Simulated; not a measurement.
# The valence band of Eu as photoemission sees it

What would valence photoemission of Eu look like, and what sets its shape?

Program: an electronic-structure code. Level of theory: DFT, PBE, plane-wave PAW, default files, scalar-relativistic, in the first sound run; inputs show where later runs differ. Results are calculated unless marked as measured.

The database entry behind the starting cell differs from later determinations by our own check (about 0.5 % long), so it need not match the best structure at ambient conditions.

## (1) The starting structure

It takes space group Im-3m (No. 229, cubic). The conventional cell has a = 4.606 Å, b = 4.606 Å, c = 4.606 Å, α = 90.00°, β = 90.00°, γ = 90.00°. Nearest to Eu lie 8 Eu at 3.99 Å.

## (2) Self-consistent run, DOS and bands

First the ground state, then the DOS by atom and shell, which the cross sections turn into spectra. The DOS is taken on a denser mesh than the density.

File input.yaml:

```yaml
crystal:
  lattice:
    - [-2.303, 2.303, 2.303]
    - [2.303, -2.303, 2.303]
    - [2.303, 2.303, -2.303]
  atoms:
    - { symbol: Eu, position: [0.0, 0.0, 0.0], spin: 7.0 }
magnetization:
  spin_polarized: true
kpoints:
  mp_grid: { grid: [12, 12, 12] }
  band_path:
    path:
      - [[0.0, 0.0, 0.0], [0.5, -0.5, 0.5], [0.0, 0.0, 0.5], [0.0, 0.0, 0.0], [0.25, 0.25, 0.25], [0.5, -0.5, 0.5]]
      - [[0.25, 0.25, 0.25], [0.0, 0.0, 0.5]]
    npoints: 15
scf:
  occupations: { method: fermi_dirac, width: 0.05 }
  n_extra_bands: 8
hamiltonian:
  xc: pbe
  pseudopotentials: { kind: paw }
output:
  forces: true
  stress: true
  dos:
    projected: true
    de: 0.05
    e_range: [-36, 12]
    nscf_kmesh: { grid: [22, 22, 22] }
  fatbands: true
```

Launch:

```bash
> dft run input.yaml --threads 2 --pin off --max-ram 4096MiB --backend cpu --events-out ev --progress --plain --runs-dir out
```

Numbers of over 12 decimals in the logs are rounded to 6 here.

Output:

```text
Eu: projections on atomic orbitals take those of the free atom [Kr 4d10] 4f7 5s2 5p6 5d0 6s2, of charge +0.00 (hamiltonian.pseudopotentials.projection_atoms); the dataset's partial waves leave at most 1.0e-3 of an orbital's norm unspanned inside its sphere
scf.n_extra_bands = 8 over 9 filled bands (N_el = 17.0): the run solves 17 bands
Engine: dft, aarch64-unknown-linux-gnu
Pseudopotentials: kind: paw
Pseudopotential: Eu, paw, valence charge 17, recommended cutoff 420 eV (normal), Eu.paw
Functional definition: PBE
  parameter kappa = 0.804
  parameter beta = 0.066725
  exchange = pbe_x(kappa = kappa, mu = beta*pi^2/3)
  correlation = pbe_c(beta = beta)
Crystal: 1 atoms, lattice volume = 48.859 Å³
Basis set: ecut = 420 eV, 959 PW (Γ), exchange–correlation on 54×54×54 points (8 copies of the dense FFT grid, shifted against one another)
Bands: 17, of which v1, the nominal top of the filled ones, is band 9 counted from 1 (8 counted from 0)
Symmetry: 48 space group operations
Space group: Im-3m (ITA 229), of the structure as read, at distance tolerance 3.7e-5 Å
Magnetic group: BNS 229.140 (UNI 1642), of the structure as read, at distance tolerance 3.7e-5 Å
k-points: 72 of 1728
Non-local potential: Eu, projectors of the file, l = 0: 3, l = 1: 2, l = 2: 2, l = 3: 3
PAW form: soft (Blöchl's): semilocal exchange-correlation on the pseudo side does not see the compensation charge
PAW one-centre angular grid: Eu, 590 points (default); XC on 64 Gauss nodes
Initial density: superposition of atomic densities (chi_scale 0.1, normalization cell)
Starting moments: Σ|m| = 7 μB on 1 of 1 site
Initial wavefunctions: pseudopotential atomic-orbital guess
Functional: x = pbe(κ = 0.804, μ = 0.219515), c = pbe(β = 0.066725)
iter 1 solved again at ethr=2.27e-3 eV; its pass at ethr=3.10e-3 eV (dr2=3.86e-1 eV) is discarded
SCF iter   1: F=—  HF=-8765.310085 eV  |F-HF|=—  |Δ(HF+E_count)|=         —  Δρ=4.71e-2 (↑4.71e-2 ↓1.80e-2)  dr2=3.92e-1  dr2_m=4.49e-1  M=7.194 μB ∫|m|=7.194 μB  β_m=0.30  ethr=2.27e-3  ⟨swp⟩=1.0  Hψ=14545  notcnv=0
Mixer restart at iter 1: flushing history
preconditioner: auto → Kerker (q_TF=auto, 2.288 Å⁻¹)  [metal: Δε(μ)=0.005 eV  Ē_g=3.820 eV  σ=0.050 eV  W_gap=0.03  n_scr=12 (ndim 8)  ℏωp=15.9 eV  f_vac=0.000  D(μ)=5.03/eV (n_scr^D=78)]
spin=Collinear: Kerker preconditioning applied to the charge; magnetization (m = ρ↑ − ρ↓) channel mixes plain (no charge-response kernel on spin).
SCF iter   2: F=—  HF=-8765.645543 eV  |F-HF|=—  |Δ(HF+E_count)|=   3.35e-1  Δρ=2.94e-2 (↑2.94e-2 ↓1.26e-2)  dr2=1.32e-1  dr2_m=1.88e-1  M=7.193 μB ∫|m|=7.193 μB  β_m=0.47  ethr=2.27e-3  ⟨swp⟩=2.9  Hψ=4708  notcnv=0
SCF iter   3: F=—  HF=-8766.096593 eV  |F-HF|=—  |Δ(HF+E_count)|=   4.51e-1  Δρ=1.65e-2 (↑1.65e-2 ↓3.89e-3)  dr2=7.86e-2  dr2_m=4.30e-2  M=7.248 μB ∫|m|=7.248 μB  β_m=0.71  ethr=7.78e-4  ⟨swp⟩=2.6  Hψ=5662  notcnv=0
SCF iter   4: F=—  HF=-8766.409801 eV  |F-HF|=—  |Δ(HF+E_count)|=   3.13e-1  Δρ=5.13e-3 (↑5.13e-3 ↓2.89e-3)  dr2=3.74e-2  dr2_m=1.79e-3  M=7.339 μB ∫|m|=7.339 μB  β_m=0.85  ethr=4.62e-4  ⟨swp⟩=3.1  Hψ=6424  notcnv=0  defer=2
SCF iter   5: F=—  HF=-8766.439439 eV  |F-HF|=—  |Δ(HF+E_count)|=   2.96e-2  Δρ=1.01e-3 (↑1.00e-3 ↓1.01e-3)  dr2=2.24e-3  dr2_m=8.58e-5  M=7.352 μB ∫|m|=7.352 μB  β_m=0.93  ethr=2.20e-4  ⟨swp⟩=3.1  Hψ=6469  notcnv=0  defer=4
SCF iter   6: F=—  HF=-8766.440939 eV  |F-HF|=—  |Δ(HF+E_count)|=   1.50e-3  Δρ=8.65e-4 (↑8.65e-4 ↓3.01e-4)  dr2=7.26e-4  dr2_m=8.75e-5  M=7.337 μB ∫|m|=7.337 μB  β_m=0.96  ethr=1.32e-5  ⟨swp⟩=2.0  Hψ=4987  notcnv=0  defer=4
SCF iter   7: F=—  HF=-8766.441097 eV  |F-HF|=—  |Δ(HF+E_count)|=   1.59e-4  Δρ=7.55e-5 (↑7.55e-5 ↓5.45e-5)  dr2=7.25e-6  dr2_m=6.97e-7  M=7.334 μB ∫|m|=7.334 μB  β_m=0.98  ethr=4.27e-6  ⟨swp⟩=2.0  Hψ=4411  notcnv=0  defer=4
SCF iter   8: F=—  HF=-8766.437900 eV  |F-HF|=—  |Δ(HF+E_count)|=   3.20e-3  Δρ=1.67e-5 (↑1.67e-5 ↓1.66e-5)  dr2=2.33e-7  dr2_m=5.07e-8  M=7.335 μB ∫|m|=7.335 μB  β_m=0.99  ethr=4.26e-8  ⟨swp⟩=2.1  Hψ=3753  notcnv=0  defer=4
SCF iter   9: F=—  HF=-8766.437901 eV  |F-HF|=—  |Δ(HF+E_count)|=   7.92e-7  Δρ=2.01e-5 (↑2.01e-5 ↓7.73e-6)  dr2=1.64e-7  dr2_m=5.99e-8  M=7.336 μB ∫|m|=7.336 μB  β_m=0.99  ethr=1.37e-9  ⟨swp⟩=2.1  Hψ=3635  notcnv=0  defer=4
SCF iter  10: F=—  HF=-8766.437902 eV  |F-HF|=—  |Δ(HF+E_count)|=   4.49e-7  Δρ=8.40e-6 (↑8.40e-6 ↓5.22e-6)  dr2=2.19e-8  dr2_m=1.66e-8  M=7.337 μB ∫|m|=7.337 μB  β_m=1.00  ethr=9.63e-10  ⟨swp⟩=2.0  Hψ=3708  notcnv=0  defer=4
SCF iter  11: F=-8766.437902 eV  HF=-8766.437902 eV  |F-HF|=3.54e-9  |Δ(HF+E_count)|=   1.58e-7  Δρ=3.18e-6 (↑3.18e-6 ↓1.99e-6)  dr2=4.36e-9  dr2_m=2.30e-9  M=7.337 μB ∫|m|=7.337 μB  ethr=1.29e-10  ⟨swp⟩=3.3  Hψ=9732  notcnv=0
SCF 1 converged in 11 iterations: F = -8766.437902 eV  dr2 = 4.36e-9
  greatest PAW one-centre occupation: 1.001 electrons in one spin orbital (limit 2), on the Eu atom at site 0 (counted from 0), in its partial waves of l = 0
NSCF: frozen V_eff on 92 k-points
NSCF: frozen V_eff on 328 k-points
SCF converged after 11 iterations
Magnetization: 7.3374 μB (12.1687 up, 4.8313 down)
Absolute magnetization: 7.3374 μB (∫|ρ↑−ρ↓|, with the PAW one-centre terms)
Spin contamination: 0.0043 ħ² per cell (⟨S²⟩ above its minimum at these occupations)
Per-site moments (μB) at R_I (Å): [(7.081117, 1.645427)]
Free energy (F): -8766.437902 eV
Harris-Foulkes:  -8766.437902 eV  (|F-HF|=3.54e-9)
Internal energy: -8766.424020 eV  (E = F + TS)
E sigma→0 (E₀):  -8766.430961 eV
Entropy (-TS):   -0.013882 eV (-13.882 meV/atom)
Fermi energy:    7.644027 eV
--- Per-component energies (eV) ---
  E_band       = -72.144981
  E_kinetic    = 347.721054
  E_local      = -2292.392084  (includes V_loc(G=0)·N_el)
  E_nonlocal   = 476.923381
  E_hartree    = 910.204876
  E_xc         = -175.190826
  E_vxc        = -200.141323  (∫ρ·V_xc dr)
  E_paw        = -6389.675976  (= ΣΔE_a)
  E_vpaw       = -224.661819  (= ΣTr[D̂ρ^β])
  E_aug_tail   = -0.000000  (compensation charges beyond the density's cutoff)
  E_ewald      = -1644.014444
  E_smearing   = -0.013882  (= −TS)
  E_closure    = 0.000000  (closes the sum)
  Σ components = -8766.437902   (vs F -8766.437902, Δ=0.00e0)
--- Forces (eV/Å), atoms counted from 1 ---
  atom   1  Eu     0.00000000    -0.00000000     0.00000000
  max |Σ_I F_I| component: 4.93e-31 eV/Å
--- Stress (GPa, compression-positive) ---
       -1.564854       0.000000       0.000000
        0.000000      -1.564854      -0.000000
        0.000000       0.000000      -1.564854
  P = ⅓ Tr σ = -1.5649 GPa (-15.649 kbar)
--- Band table (eV; the first three rows and the last of 144) ---
  k-point 0 ↑: bands = [... 5 lower, 7.0951, 7.0951, 7.0951, 7.2113, 7.2113, 7.2113, 7.2457, 9.3637, ... 4 higher]
  k-point 1 ↑: bands = [... 5 lower, 7.0949, 7.0970, 7.0995, 7.2049, 7.2080, 7.2083, 7.2359, 9.2649, ... 4 higher]
  k-point 2 ↑: bands = [... 5 lower, 7.0949, 7.1010, 7.1127, 7.1890, 7.1892, 7.2021, 7.2251, 9.0151, ... 4 higher]
  k-point 71 ↓: bands = [... 5 lower, 7.5849, 11.3807, 11.3807, 11.3807, 11.6822, 11.9923, 11.9923, 11.9923, ... 4 higher]
```

The job ended after 12 s (2 threads of Arm Neoverse V2, shared host; peak memory 0.47 GiB; 23 s of CPU time).

In the SCF lines HF is the Harris–Foulkes energy and dr2 the Hartree energy of the density residual, in eV; the loop may stop once dr2 is under the threshold and the program's other checks hold. Hψ counts applications of the Hamiltonian.

This step gave:

- free energy: -8766.4379 eV
- energy at zero smearing: -8766.4310 eV
- smearing term TS: 0.01388 eV
- Fermi energy: 7.644 eV
- magnetization: 7.337 μB
- absolute magnetization: 7.337 μB
- site moments: 7.081 μB
- symmetry operations: 48
- pressure: -1.565 GPa
- zero of energy: Fermi level
- share of occupied states in no projected shell: 0.0023 of the occupied states in the window
- DOS at the Fermi level: 1.510 states/eV/cell

Electronic bands along the path, in eV, zero at the Fermi level; # counts the bands kept:

| point | up #7 | up #8 | up #9 | up #10 | down #1 | down #2 | down #3 | down #4 |
| --- | --- | --- | --- | --- | --- | --- | --- | --- |
| Γ | -0.44 | -0.41 | 1.71 | 1.71 | -3.45 | 2.65 | 2.65 | 2.65 |
| 0.47 of the way | -0.45 | -0.45 | 0.96 | 1.70 | -1.50 | 1.55 | 2.41 | 2.41 |
| H | -0.41 | -0.41 | -0.41 | 4.23 | -0.07 | -0.07 | 3.73 | 3.73 |
| 0.47 of the way | -0.42 | -0.30 | -0.23 | 1.78 | 0.13 | 0.40 | 2.31 | 2.52 |
| N | -0.44 | -0.43 | 0.46 | 0.51 | -0.83 | 1.15 | 1.34 | 3.82 |
| 0.47 of the way | -0.45 | -0.43 | 0.93 | 1.00 | -2.15 | 1.61 | 1.80 | 3.67 |
| Γ | -0.44 | -0.41 | 1.71 | 1.71 | -3.45 | 2.65 | 2.65 | 2.65 |
| 0.53 of the way | -0.45 | -0.45 | 0.60 | 0.60 | -1.56 | 1.32 | 1.32 | 3.99 |
| P | -0.45 | 0.02 | 0.02 | 0.02 | 0.79 | 0.79 | 0.79 | 3.32 |
| 0.53 of the way | -0.41 | -0.14 | -0.14 | 0.42 | 0.53 | 0.53 | 0.98 | 3.70 |
| H | -0.41 | -0.41 | -0.41 | 4.23 | -0.07 | -0.07 | 3.73 | 3.73 |
| jump to P | -0.45 | 0.02 | 0.02 | 0.02 | 0.79 | 0.79 | 0.79 | 3.32 |
| 0.47 of the way | -0.45 | -0.45 | 0.20 | 0.24 | -0.11 | 0.94 | 1.01 | 3.85 |
| N | -0.44 | -0.43 | 0.46 | 0.51 | -0.83 | 1.15 | 1.34 | 3.82 |

Of the projections kept (Eu s, Eu d, Eu f, not projected), the largest for each band there; the rest of the weight can lie on other orbitals:

| point | up #7 | up #8 | up #9 | up #10 | down #1 | down #2 | down #3 | down #4 |
| --- | --- | --- | --- | --- | --- | --- | --- | --- |
| Γ | Eu f 1.00 | Eu f 1.00 | Eu d 1.00 | Eu d 1.00 | Eu s 1.00 | Eu d 1.00 | Eu d 1.00 | Eu d 1.00 |
| H | Eu f 1.00 | Eu f 1.00 | Eu f 1.00 | not projected 1.00 | Eu d 1.00 | Eu d 1.00 | Eu f 0.76 | Eu f 0.76 |
| N | Eu f 1.00 | Eu f 1.00 | not projected 0.96 | Eu d 1.00 | Eu d 0.80 | not projected 0.96 | Eu d 1.00 | Eu f 0.94 |
| Γ | Eu f 1.00 | Eu f 1.00 | Eu d 1.00 | Eu d 1.00 | Eu s 1.00 | Eu d 1.00 | Eu d 1.00 | Eu d 1.00 |
| P | Eu f 1.00 | Eu d 0.92 | Eu d 0.92 | Eu d 0.92 | Eu d 0.93 | Eu d 0.93 | Eu d 0.93 | Eu s 0.53 |
| H | Eu f 1.00 | Eu f 1.00 | Eu f 1.00 | not projected 1.00 | Eu d 1.00 | Eu d 1.00 | Eu f 0.76 | Eu f 0.76 |

The DOS has structure finer than the step of the table below, so its rows give means over 1 eV, whole bins alone (the curve runs from -22.1 to 2.67 eV). Peaks (eV: height): total -20.4: 13.3, -18.0: 10.9, -0.5: 38.5; Eu 4f -0.5: 37.2; Eu 5d -0.7: 1.09, 0.1: 1.93, 0.9: 2.40; Eu 6s -18.2: 0.0538, -1.5: 0.325, 0.4: 0.105, 1.1: 0.129; Eu 6p* -0.5: 0.0859, 0.4: 0.270, 1.1: 0.333.

* holds the states left over by the projection beside any projected weight of its own. The DOS by E, zero at the Fermi level; means over each step; values in states/eV/cell:

| E (eV) | total | Eu 4f | Eu 5d | Eu 6s | Eu 6p* | Eu 5p |
| --- | --- | --- | --- | --- | --- | --- |
| -21 | 1.48 | 1.9e-4 | 0.0132 | 0.00488 | 0 | 1.46 |
| -20 | 1.52 | 1.5e-4 | 0.00649 | 0.00201 | 0 | 1.51 |
| -19 | 0 | 0 | 0 | 0 | 0 | 0 |
| -18 | 3.00 | 4.4e-4 | 0.0259 | 0.00960 | 0 | 2.96 |
| -17 | 0 | 0 | 0 | 0 | 0 | 0 |
| -16 | 0 | 0 | 0 | 0 | 0 | 0 |
| -15 | 0 | 0 | 0 | 0 | 0 | 0 |
| -14 | 0 | 0 | 0 | 0 | 0 | 0 |
| -13 | 0 | 0 | 0 | 0 | 0 | 0 |
| -12 | 0 | 0 | 0 | 0 | 0 | 0 |
| -11 | 0 | 0 | 0 | 0 | 0 | 0 |
| -10 | 0 | 0 | 0 | 0 | 0 | 0 |
| -9 | 0 | 0 | 0 | 0 | 0 | 0 |
| -8 | 0 | 0 | 0 | 0 | 0 | 0 |
| -7 | 0 | 0 | 0 | 0 | 0 | 0 |
| -6 | 0 | 0 | 0 | 0 | 0 | 0 |
| -5 | 0 | 0 | 0 | 0 | 0 | 0 |
| -4 | 0.0364 | 0 | 7.5e-4 | 0.0353 | 2.8e-4 | 0 |
| -3 | 0.200 | 8.4e-5 | 0.0215 | 0.176 | 0.00316 | 0 |
| -2 | 0.457 | 0.00222 | 0.160 | 0.283 | 0.0117 | 0 |
| -1 | 3.96 | 3.02 | 0.656 | 0.260 | 0.0275 | 0 |
| 0 | 5.35 | 3.94 | 1.20 | 0.105 | 0.104 | 0 |
| 1 | 2.10 | 0.0517 | 1.85 | 0.0698 | 0.133 | 0 |
| 2 | 1.17 | 0.0376 | 1.06 | 0.0414 | 0.0287 | 0 |

Simulated valence spectra by photon energy, shown to 13 eV, since a deeper line would dwarf them at some energies; the 100 % can be that line's tail at the edge; this run's widths, added to any smearing of the DOS itself: Gaussian 0.35 eV, Lorentzian 0.2 eV plus 0.05 an eV of depth. Table of intensity by binding energy, zero at the Fermi level; values in % of the maximum within 13 eV:

| binding energy (eV) | 21.2 eV | 100 eV | 250 eV | 1486.7 eV | 9251.7 eV |
| --- | --- | --- | --- | --- | --- |
| -1.0 | 1.68 | 1.09 | 1.09 | 1.13 | 1.91 |
| -0.5 | 4.36 | 2.58 | 2.58 | 2.66 | 3.83 |
| 0.0 | 30.9 | 14.3 | 14.3 | 14.9 | 20.1 |
| 0.5 | 98.4 | 97.3 | 97.3 | 97.3 | 97.7 |
| 1.0 | 43.7 | 13.8 | 13.8 | 14.9 | 27.9 |
| 1.5 | 23.2 | 2.69 | 2.69 | 3.54 | 15.9 |
| 2.0 | 10.7 | 1.14 | 1.14 | 1.61 | 11.1 |
| 2.5 | 4.92 | 0.632 | 0.628 | 0.911 | 8.26 |
| 3.0 | 2.27 | 0.402 | 0.398 | 0.573 | 6.02 |
| 3.5 | 1.06 | 0.276 | 0.274 | 0.379 | 3.90 |
| 4.0 | 0.557 | 0.200 | 0.199 | 0.264 | 2.38 |
| 4.5 | 0.364 | 0.152 | 0.151 | 0.199 | 1.60 |
| 5.0 | 0.268 | 0.121 | 0.120 | 0.165 | 1.46 |
| 5.5 | 0.209 | 0.0986 | 0.0979 | 0.143 | 1.45 |
| 6.0 | 0.167 | 0.0823 | 0.0817 | 0.128 | 1.50 |
| 6.5 | 0.138 | 0.0701 | 0.0694 | 0.119 | 1.57 |
| 7.0 | 0.115 | 0.0608 | 0.0600 | 0.112 | 1.67 |
| 7.5 | 0.0982 | 0.0535 | 0.0527 | 0.109 | 1.79 |
| 8.0 | 0.0846 | 0.0478 | 0.0469 | 0.108 | 1.93 |
| 8.5 | 0.0737 | 0.0432 | 0.0423 | 0.109 | 2.10 |
| 9.0 | 0.0648 | 0.0397 | 0.0386 | 0.111 | 2.30 |
| 9.5 | 0.0574 | 0.0369 | 0.0357 | 0.116 | 2.53 |
| 10.0 | 0.0512 | 0.0348 | 0.0335 | 0.123 | 2.81 |
| 10.5 | 0.0460 | 0.0333 | 0.0318 | 0.132 | 3.14 |
| 11.0 | 0.0415 | 0.0324 | 0.0307 | 0.143 | 3.54 |
| 11.5 | - | 0.0320 | 0.0301 | 0.158 | 4.03 |
| 12.0 | - | 0.0322 | 0.0301 | 0.177 | 4.63 |
| 12.5 | - | 0.0331 | 0.0306 | 0.202 | 5.38 |

Maxima picked by a test of local sharpness, so broad peaks and shoulders can be missing; peaks within 0.45 eV of a curve's cut are left out. Valence peaks, by row:

| photon energy (eV) | binding energy (eV) | height (% of the maximum within 13 eV) | main shell | its share (%) |
| --- | --- | --- | --- | --- |
| 21.2 | 0.5 | 100 | Eu 4f | 53.07 |
| 100 | 0.5 | 100 | Eu 4f | 99.87 |
| 250 | 0.5 | 100 | Eu 4f | 99.87 |
| 1487 | 20.5 | 11.18 | Eu 5p | 99.7 |
| 1487 | 18.15 | 12.08 | Eu 5p | 99.62 |
| 1487 | 0.5 | 100 | Eu 4f | 98.21 |
| 9252 | 20.5 | 323.8 | Eu 5p | 99.91 |
| 9252 | 18.15 | 349.8 | Eu 5p | 99.89 |
| 9252 | 0.5 | 100 | Eu 4f | 82.66 |

Window up to 2.7 eV. Shell moments, by row:

| element | shell | occupied states an atom | centre of occupied part (eV) | rms width of occupied part (eV) | centre up to the window's top (eV) | rms width up to the window's top (eV) |
| --- | --- | --- | --- | --- | --- | --- |
| Eu | 6s | 0.8342 | -2.173 | 2.593 | -1.617 | 2.699 |
| Eu | 5p | 5.935 | -19.32 | 1.187 | -19.32 | 1.187 |
| Eu | 6p* | 0.0614 | -1.02 | 0.7708 | 0.5671 | 1.036 |
| Eu | 5d | 1.242 | -1.54 | 3.505 | 0.5722 | 2.168 |
| Eu | 4f | 6.896 | -0.4988 | 0.2139 | -0.4603 | 0.3513 |

Broadened DOS, unweighted empty DOS against E, zero at the Fermi level; read off at these points:

| E (eV) | broadened DOS, unweighted empty DOS (states/eV/cell) |
| --- | --- |
| -0.93 | 1.5e-5 |
| -0.82 | 1.1e-4 |
| -0.72 | 7.0e-4 |
| -0.62 | 0.00349 |
| -0.53 | 0.0143 |
| -0.42 | 0.0480 |
| -0.33 | 0.133 |
| -0.23 | 0.304 |
| -0.12 | 0.584 |
| -0.03 | 0.950 |
| 0.07 | 1.33 |
| 0.17 | 1.64 |
| 0.28 | 1.83 |
| 0.38 | 1.92 |
| 0.47 | 1.95 |
| 0.68 | 2.07 |
| 0.78 | 2.17 |
| 0.88 | 2.27 |
| 0.97 | 2.30 |
| 1.07 | 2.25 |
| 1.18 | 2.14 |
| 1.27 | 1.98 |
| 1.38 | 1.81 |
| 1.48 | 1.64 |
| 1.57 | 1.48 |
| 1.68 | 1.34 |
| 1.77 | 1.23 |
| 1.88 | 1.16 |
| 1.98 | 1.13 |
| 2.08 | 1.13 |

Recipe: projected DOS times atomic cross section and asymmetry factor (unpolarised light, 54.7° from the beam), occupied states only, Fermi edge at 20 K, a Lorentzian width of 0.2 eV growing by 0.05 eV per eV of binding energy, and a resolution of 0.35 eV. Curves are cut 10 eV under the photon energy, above any shell that the free atom's threshold puts out of reach, or at the lower edge of the window: 11.2 eV at 21.2 eV, 22.1 eV at 100 eV, 22.1 eV at 250 eV, 22.1 eV at 1486.7 eV and 22.1 eV at 9251.7 eV. A star in tables and legends marks shells that hold the states left over by the projection (0.2 % of the filled ones), a stand-in for orbitals that the files don't project on. Matrix elements of the solid and inelastic losses aren't modelled, nor non-dipole terms, which matter above 3 keV.

Share of each shell in the spectrum's area (%), by photon energy:

| shell | 21.2 eV | 100 eV | 250 eV | 1486.7 eV | 9251.7 eV |
| --- | --- | --- | --- | --- | --- |
| Eu 6s | 0.2 | 0.1 | 0.1 | 0.4 | 1.6 |
| Eu 5p | 0.0 | 5.5 | 4.7 | 38.5 | 92.7 |
| Eu 5d | 68.7 | 0.3 | 0.3 | 2.6 | 1.5 |
| Eu 4f | 30.9 | 94.1 | 94.9 | 58.4 | 4.1 |

Cross sections used, in Mb an electron:

| shell | 21.2 eV | 100 eV | 250 eV | 1486.7 eV | 9251.7 eV |
| --- | --- | --- | --- | --- | --- |
| Eu 6s | 0.012 | 0.0070 | 0.0022 | 1.4e-4 | 4.7e-6 |
| Eu 5p | - | 0.055 | 0.019 | 0.0017 | 3.8e-5 |
| Eu 5d | 2.6 | 0.013 | 0.0051 | 5.5e-4 | 2.9e-6 |
| Eu 4f | 0.21 | 0.80 | 0.31 | 0.0022 | 1.4e-6 |

At the Fermi level the DOS is 1.51 states/eV a cell, and on the broadened curves Eu 5d holds 81 % of the total there.

[end of part 1 of 4]

[Logs are printed without paths, hosts, clocks, repeated set-up lines and the standing remarks that a program may print on its own settings, such as how far it seeks lower states.]

[Hosts, paths, dates, database ids (printed as entryN), source tags and the programs' standing remarks are cut or masked in the printed files.]

[Maps of the electrostatic potential energy from the program leave out the sawtooth potential of an applied field or a dipole correction, so their vacuum need not be flat; work functions include it.]

[Peak lists hold at most the 14 tallest peaks of each spectrum; further lines can be left out.]
